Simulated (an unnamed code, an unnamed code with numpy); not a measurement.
# ZnS: band edges against volume, part 2 of 2

How do the gap and the masses of ZnS follow its volume? The cell was relaxed beforehand at this level; its volume lies 0.7 % under that of the starting entry.

unnamed code; DFT r2SCAN, scalar-relativistic, plane waves, PAW; PAW set soft_1.

So far, gap on the ground-state mesh (eV): step 2 (tighter thresholds) 2.70; step 10 (band edges, V/V0 = 0.96) 2.88; step 12 (band edges, V/V0 = 1.04) 2.52; step 14 (band edges, V/V0 = 0.94) 2.98; step 16 (band edges, V/V0 = 1.06) 2.43.

The database entry behind the starting cell differs from later determinations by our own check (about 0.1 % short), so it need not match the best structure at ambient conditions.

### Step 18. Band edges, V/V0 = 0.91

Contents of input.yaml:

```yaml
crystal:
  lattice:
    - [0.0, 2.6119703612, 2.6119703612]
    - [2.6119703612, 0.0, 2.6119703612]
    - [2.6119703612, 2.6119703612, 0.0]
  atoms:
    - { symbol: Zn, position: [0.75, 0.75, 0.75] }
    - { symbol: S, position: [0.0, 0.0, 0.0] }
kpoints:
  mp_grid: { grid: [6, 6, 6] }
hamiltonian:
  xc: r2scan
  pseudopotentials: { kind: paw, paw: { folder: soft_1 } }
scf:
  occupations: { method: gaussian, width: 0.01 }
  n_extra_bands: 8
output:
  eigenvalues: true
  eigenstates:
    kpoints:
      - [0.0, 0.0, 0.0]
      - [0.0, 0.003325664, 0.003325664]
      - [0.003325664, 0.0, 0.003325664]
      - [0.003325664, 0.003325664, 0.0]
      - [0.0023516, 0.0023516, 0.004703199]
      - [-0.0023516, 0.0023516, 0.0]
      - [0.0023516, 0.004703199, 0.0023516]
      - [-0.0023516, 0.0, 0.0023516]
      [... 98 more points cut here ...]
checkpoint:
  read: start.run
  write: ck
  compress: false
  write_wavefunctions: false
  write_every: 100000
```

Launch:

```
$ dft run input.yaml --threads 4 --pin off --max-ram 9216MiB --backend cpu --events-out ev --progress --plain --runs-dir out
```

Wall time 2.2 s (4 threads of Arm Neoverse V2, shared host); peak memory 0.37 GiB; 8.1 s of CPU time.

Principal masses from central differences at 0.008 and 0.03 1/Å; none where several bands meet, where no mass tensor could be fitted or where the gap at the point is too small for a parabola. Band extrema:

```csv
band,point,k1,k2,k3,valleys in the zone,degeneracy,E - E_VBM (eV),direct gap there (eV),m1 (m_e),m2 (m_e),m3 (m_e),DOS mass of one valley (m_e),conductivity mass (m_e),non-parabolicity (1/eV)
conduction,Γ,0,0,0,1,1,3.138,3.138,0.208,0.208,0.208,0.208,0.208,-
valence,Γ,0,0,0,1,3,0,3.138,-,-,-,-,-,-
```

The gap is 3.138 eV, +443 meV against the first member of the series.

### Step 19. Cell, V/V0 = 0.88

The cell differs from the one that the last finished run ended in (a 3.694 → 3.653 Å, b 3.694 → 3.653 Å, c 3.694 → 3.653 Å).

input.yaml, the sections that differ from step 18:

```yaml
crystal:
  lattice:
    - [0.0, 2.5829460659, 2.5829460659]
    - [2.5829460659, 0.0, 2.5829460659]
    - [2.5829460659, 2.5829460659, 0.0]
  atoms:
    - { symbol: Zn, position: [0.75, 0.75, 0.75] }
    - { symbol: S, position: [0.0, 0.0, 0.0] }
scf:
  occupations: { method: gaussian, width: 0.02 }
output:
  forces: true
  stress: true
  eigenvalues: true
# kpoints, hamiltonian: as in step 18
# checkpoint: removed
```

The job ended after 0.77 s (4 threads; peak memory 0.39 GiB).

A gap read on the k-mesh alone can miss the band edges.

The pressure is 13.17 GPa.

### Step 20. Band edges, V/V0 = 0.88

input.yaml, the sections that differ from step 19:

```yaml
scf:
  occupations: { method: gaussian, width: 0.01 }
  n_extra_bands: 8
output:
  eigenvalues: true
  eigenstates:
    kpoints:
      - [0.0, 0.0, 0.0]
      - [0.0, 0.003288709, 0.003288709]
      - [0.003288709, 0.0, 0.003288709]
      - [0.003288709, 0.003288709, 0.0]
      - [0.002325468, 0.002325468, 0.004650937]
      - [-0.002325468, 0.002325468, 0.0]
      - [0.002325468, 0.004650937, 0.002325468]
      - [-0.002325468, 0.0, 0.002325468]
      [... 151 more points cut here ...]
checkpoint:
  read: start.run
  write: ck
  compress: false
  write_wavefunctions: false
  write_every: 100000
# crystal, kpoints, hamiltonian: as in step 19
```

Run time: 3 s. Hardware: 4 threads; peak memory 0.39 GiB; 11 s of CPU time.

Principal masses from central differences at 0.008 and 0.03 1/Å; none where several bands meet, where no mass tensor could be fitted or where the gap at the point is too small for a parabola. Band extrema:

```csv
band,point,k1,k2,k3,valleys in the zone,degeneracy,E - E_VBM (eV),direct gap there (eV),m1 (m_e),m2 (m_e),m3 (m_e),DOS mass of one valley (m_e),conductivity mass (m_e),non-parabolicity (1/eV)
conduction,Γ,0,0,0,1,1,3.3,3.3,0.213,0.213,0.213,0.213,0.213,-
valence,Γ,0,0,0,1,3,0,3.3,-,-,-,-,-,-
conduction,X,0,-0.5,-0.5,3,1,3.386,6.226,0.313,0.313,1.01,0.463,0.406,-
```

The gap is 3.300 eV, +605 meV against the first member of the series.

### Step 21. The series

This step: DFT r2SCAN, scalar-relativistic, plane waves, PAW; PAW set soft_1 (unnamed code with numpy post-processing).

Volume imposed; symmetry fixes shape and sites; hole masses are thermal values and scatter by a few per cent. Series, by row:

```csv
V/V0,strain of the first free axis,strain of the second free axis,pressure (GPa),volume (Å³/atom),gap (eV),VBM,CBM,electron conductivity mass (m_e),hole conductivity mass (m_e)
0.88,-,-,13.17,17.23,3.3,Γ,Γ,0.213,0.696
0.91,-,-,9.03,17.82,3.138,Γ,Γ,0.208,0.723
0.94,-,-,5.52,18.41,2.984,Γ,Γ,0.203,0.752
0.96,-,-,3.48,18.8,2.885,Γ,Γ,0.2,0.77
0.98,-,-,1.65,19.19,2.788,Γ,Γ,0.196,0.788
1,-,-,0,19.58,2.695,Γ,Γ,0.193,0.805
1.02,-,-,-1.48,19.97,2.605,Γ,Γ,0.19,0.825
1.04,-,-,-2.82,20.37,2.517,Γ,Γ,0.187,0.842
1.06,-,-,-4.02,20.76,2.431,Γ,Γ,0.184,0.859
```

### Step 22. Summary of results

- V/V0 = 0.88: gap 3.300 eV, electron conductivity mass 0.213 mₑ, pressure 13.2 GPa
- V/V0 = 0.91: gap 3.138 eV, electron conductivity mass 0.208 mₑ, pressure 9.0 GPa
- V/V0 = 0.94: gap 2.984 eV, electron conductivity mass 0.203 mₑ, pressure 5.5 GPa
- V/V0 = 0.96: gap 2.885 eV, electron conductivity mass 0.2 mₑ, pressure 3.5 GPa
- V/V0 = 0.98: gap 2.788 eV, electron conductivity mass 0.196 mₑ, pressure 1.6 GPa
- V/V0 = 1: gap 2.695 eV, electron conductivity mass 0.193 mₑ, pressure 0.0 GPa
- V/V0 = 1.02: gap 2.605 eV, electron conductivity mass 0.19 mₑ, pressure -1.5 GPa
- V/V0 = 1.04: gap 2.517 eV, electron conductivity mass 0.187 mₑ, pressure -2.8 GPa
- V/V0 = 1.06: gap 2.431 eV, electron conductivity mass 0.184 mₑ, pressure -4.0 GPa

In words: A parabola through the 5 volumes nearest rest with the conduction minimum at Γ gives dE_g/dlnV = -4.60 eV at V/V0 = 1, and the pressures give a bulk modulus of 78 GPa there, so the gap moves by 59 meV/GPa. The structure type is kept, and no dislocations or phase changes relieve the strain. Masses in the series are curvatures where the edge is a single band and thermal averages where it is degenerate or crowded, so they are not all alike in kind. Semilocal functionals usually give gaps that are too small, and light masses that are too light along with them. Without spin–orbit coupling the valence top is threefold; the coupling would split off one band and change the heavy-hole masses. The PAW files were made for PBE, whichever functional acts on the valence electrons.

[Launcher and loader lines and one remark on files are left out of these logs.]

[Logs are printed without paths, hosts, clocks, repeated set-up lines and the standing remarks that a program may print on its own settings, such as how far it seeks lower states.]

[Hosts, paths, dates, database ids (printed as entryN), source tags and the programs' standing remarks are cut or masked in the printed files.]
